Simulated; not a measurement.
# Ca2CoSi2O7: the spin model worked by hand

Task: from a short table of exchange couplings for Ca2CoSi2O7, derive the molecular field and what follows from it.

Method: PBEsol with U = 3.5 eV on Co d; plane-wave spin-polarised DFT, collinear, default PAW files, exchange couplings from one run's states.

**Measured values to reproduce.**

“Magnetic Structure and Dielectric State in the Multiferroic Ca2CoSi2O7” (2017, arxiv:1703.05476) quotes from earlier work for Ca2CoSi2O7, melilite (averaged tetragonal structure) (single crystal): ordering temperature (Neel temperature) 6 K [Literature value quoted in the introduction from earlier work.].

In doubt: warnings of the run leave room for a lower electronic state (in some of the runs), so energies may not be the lowest and differences between runs may mislead; couplings from runs with rigid moments are approximate, which bears on exchange couplings and what follows from them.

## Step 1: The structure

The structure is tetragonal, space group P-42_1m (No. 113). Conventional cell: a = 7.844 Å, b = 7.844 Å, c = 5.027 Å, α = 90.00°, β = 90.00°, γ = 90.00°. Ca has 8 O at 2.43 to 2.71 Å nearest. Nearest to Co lie 4 O at 1.94 Å. Nearest to Si lie 4 O at 1.59 to 1.65 Å. O has 2 Si at 1.65 Å and 2 Ca at 2.50 Å nearest. Nearest to O lie 1 Si at 1.59 Å and 3 Ca at 2.47 to 2.71 Å. Nearest to O lie 1 Si at 1.61 Å and 1 Co at 1.94 Å and 2 Ca at 2.43 to 2.68 Å. Farther neighbours and most contacts between anions are not listed.

## Step 2: Given

input.yaml

```yaml
crystal:
  lattice:
    - [7.8444, 0.0, 0.0]
    - [0.0, 7.8444, 0.0]
    - [0.0, 0.0, 5.0265]
  atoms:
    - { symbol: Ca, position: [0.331, 0.169, 0.506] }
    - { symbol: Ca, position: [0.169, 0.669, 0.494] }
    - { symbol: Ca, position: [0.669, 0.831, 0.506] }
    - { symbol: Ca, position: [0.831, 0.331, 0.494] }
    - { symbol: Co, position: [0.0, 0.0, 0.0], spin: 2.4 }
    - { symbol: Co, position: [0.5, 0.5, 0.0], spin: -2.4 }
    - { symbol: Si, position: [0.1391, 0.3609, 0.9383] }
    - { symbol: Si, position: [0.3609, 0.8609, 0.0617] }
    - { symbol: Si, position: [0.8609, 0.6391, 0.9383] }
    - { symbol: Si, position: [0.6391, 0.1391, 0.0617] }
    - { symbol: O, position: [0.0, 0.5, 0.823] }
    - { symbol: O, position: [0.5, 0.0, 0.177] }
    - { symbol: O, position: [0.1399, 0.3601, 0.2554] }
    - { symbol: O, position: [0.3601, 0.8601, 0.7446] }
    - { symbol: O, position: [0.8601, 0.6399, 0.2554] }
    - { symbol: O, position: [0.6399, 0.1399, 0.7446] }
    - { symbol: O, position: [0.0795, 0.1896, 0.7864] }
    - { symbol: O, position: [0.1896, 0.9205, 0.2136] }
    - { symbol: O, position: [0.9205, 0.8104, 0.7864] }
    - { symbol: O, position: [0.8104, 0.0795, 0.2136] }
    - { symbol: O, position: [0.5795, 0.3104, 0.2136] }
    - { symbol: O, position: [0.6896, 0.5795, 0.7864] }
    - { symbol: O, position: [0.4205, 0.6896, 0.2136] }
    - { symbol: O, position: [0.3104, 0.4205, 0.7864] }
magnetization:
  spin_polarized: true
kpoints:
  mp_grid: { grid: [4, 4, 6] }
  band_path:
    path:
      - [0.0, 0.0, 0.0]
      - [0.5, 0.0, 0.0]
      - [0.5, 0.5, 0.0]
      - [0.0, 0.0, 0.0]
      - [0.0, 0.0, 0.5]
      - [0.5, 0.5, 0.5]
      - [0.0, 0.5, 0.0]
    npoints: 11
hamiltonian:
  xc: pbesol
  hubbard:
    sites: [{ species: Co, l: d, u_eff: 3.5, starting_ns: occupation_matrices }]
scf:
  occupations: { method: fermi_dirac, width: 0.02 }
  lower_state_search: "off"
output:
  write_bands: true
  eigenstates:
    nscf_kmesh: { grid: [4, 4, 6] }
    top_band: c130
    exchange_couplings: { magnetic: [{ species: Co }] }
checkpoint:
  read: ground.run
```

The run is started by

```
$ dft run input.yaml --threads 32 --pin off --max-ram 92160MiB --backend cuda --events-out ev --progress --plain --runs-dir out --max-vram 78GiB
```

Numbers of over 12 decimals in the logs are rounded to 6 here.

Output:

```text
[...]
k-point 1 ↑: bands = [... 83 lower, 5.6838, 5.7962, 6.1846, 6.4563, 10.0739, 10.2595, 10.2595, 10.3094, ... 23 higher]
  k-point 2 ↑: bands = [... 83 lower, 5.6815, 5.8511, 6.1838, 6.4325, 10.2591, 10.2591, 10.3148, 10.7810, ... 23 higher]
  k-point 23 ↓: bands = [... 83 lower, 5.6102, 5.8204, 6.2119, 6.5561, 10.2396, 10.2396, 10.3233, 11.8267, ... 23 higher]
Occupation matrices written to <dir>
[key lines of the parts left out:]
SCF converged after 13 iterations
Magnetization: 0.0000 μB (87.0000 up, 87.0000 down)
Free energy (F): -27724.547682 eV
Fermi energy:    8.200889 eV
```

It took 18 s on 1 × NVIDIA GB200 with 32 threads of Arm Neoverse V2, shared host; peak memory 4.9 GiB; 3.4 min of CPU time.

This run about the antiferromagnetic state, at constrained moments, gave the couplings below. The convention is E = −Σ J_ij e_i·e_j over ordered pairs of unit vectors, so every pair counts twice and J > 0 favours parallel moments. The Co atoms that carry the moments see the same couplings, so one of them stands for all; s is +1 for neighbours whose moment is parallel in this state and −1 for opposed ones.

```
distance (Å)  neighbours z   s  J (meV)
        5.03             2  +1  0.00798
        5.55             4  -1    -0.62
```

Shells beyond 5.55 Å are left out: from this cut on the running sum stays, over the next shells, within 2.5 % of the sum out to 11.1 Å, so closeness to the program's value is partly built in; the exercise shows the formula.

## Step 3: The molecular field

Replace the neighbours of one spin by their thermal mean, ⟨e_j⟩ = s_j m ẑ. Since each pair enters the energy twice, the spin feels E = −h e_z with h = 2 J₀ m and J₀ = Σ z s J. A classical unit vector in this field has m = L(h/k_BT), and the Langevin function starts as L(x) ≈ x/3. A solution with m ≠ 0 first appears where 2 J₀/(3 k_BT) = 1.

| distance (Å) | z × s × J | term (meV) | running J₀ (meV) | 2 J₀/3k_B (K) |
| --- | --- | --- | --- | --- |
| 5.03 | 2 × (+1) × (0.00798) | 0.0160 | 0.0160 | 0.123 |
| 5.55 | 4 × (-1) × (-0.62) | 2.48 | 2.50 | 19.3 |

With k_B = 0.08617 meV/K: T = 2 × 2.496 / (3 × 0.08617) = 19.3 K. The program, summing all shells, gives 19.2 K.

## Step 4: A check against total energies

The energy of a collinear order is −Σ z s J a spin, with the signs s of that order. Summed by program over every pair out to 11.1 Å, against the free energies of self-consistent runs at a smearing of 0.02 eV (meV a magnetic atom, above «antiferro +−»; q in fractions of the reciprocal vectors of the smallest cell):

| typed order | from the couplings | self-consistent | largest moment (μB) |
| --- | --- | --- | --- |
| ferro ++ | 4.98 | 4.86 | 2.43 |

## Step 5: Summary of results

| Item | Value |
| --- | --- |
| J₀ from the table | 2.50 meV |
| mean-field temperature by hand | 19.3 K |
| mean-field temperature of the program | 19.2 K |

What this shows: The table gives J₀ = 2.50 meV and a mean-field temperature of 19.3 K, 0.47 % from the program's value. Summed by distance, the neighbours at 5.55 Å support the order most, with 2.48 meV. The couplings miss the energies of the other orders by up to 3 %; leaving out the last 1 Å of pairs moves the sums by under 0.01 meV. Fluctuations lower the estimate: 8.07 K by Tyablikov, against 19.2 K in mean field. Possible causes of the miss against experiment: the U used is a customary value (see the range over U).

What this leaves open: The temperatures are classical; the common factor (S+1)/S = 1.7 would raise each of them and widen every miss. In sibling runs with other settings (the kind of rotation, the Hubbard U, the functional and Hund's J; 7 of 7 at rigid moments) the mean-field temperature, where this order stays the lowest by its couplings, runs from 15.9 to 50.5 K. This exercise is set only for crystals whose listed pairs give the program's mean-field value within 4 %, so that agreement is no test of the method. Temperatures are for classical spins of fixed length. The cell is a database entry; whether it is the phase that this substance takes at low temperature was not checked, so the results belong to this structure alone. The program's own search for lower states was off in the run that this rests on.

Calculation against experiment:

```
                quantity  measured  mean field, by hand      Tyablikov
ordering temperature (K)         6      19.3 (+221.8 %)  8.1 (+34.5 %)
```

Measured values from arxiv:1703.05476 (2017).

**Verdict.** For the ordering temperature, of the levels listed nearest comes Tyablikov (+34.5 %) and farthest mean field, by hand (+221.8 %). No cell relaxation is part of this session.

[Logs and program files are shortened in this print: banners, set-up blocks, solver, clock and traceback lines can be left out without a mark of their own.]

[Logs are printed without paths, hosts, clocks, repeated set-up lines and the standing remarks that a program may print on its own settings, such as how far it seeks lower states.]

[Hosts, paths, dates, database ids (printed as entryN), source tags and the programs' standing remarks are cut or masked in the printed files.]

[Where a cell is said to come from a database of computed structures, the database is the Materials Project.]
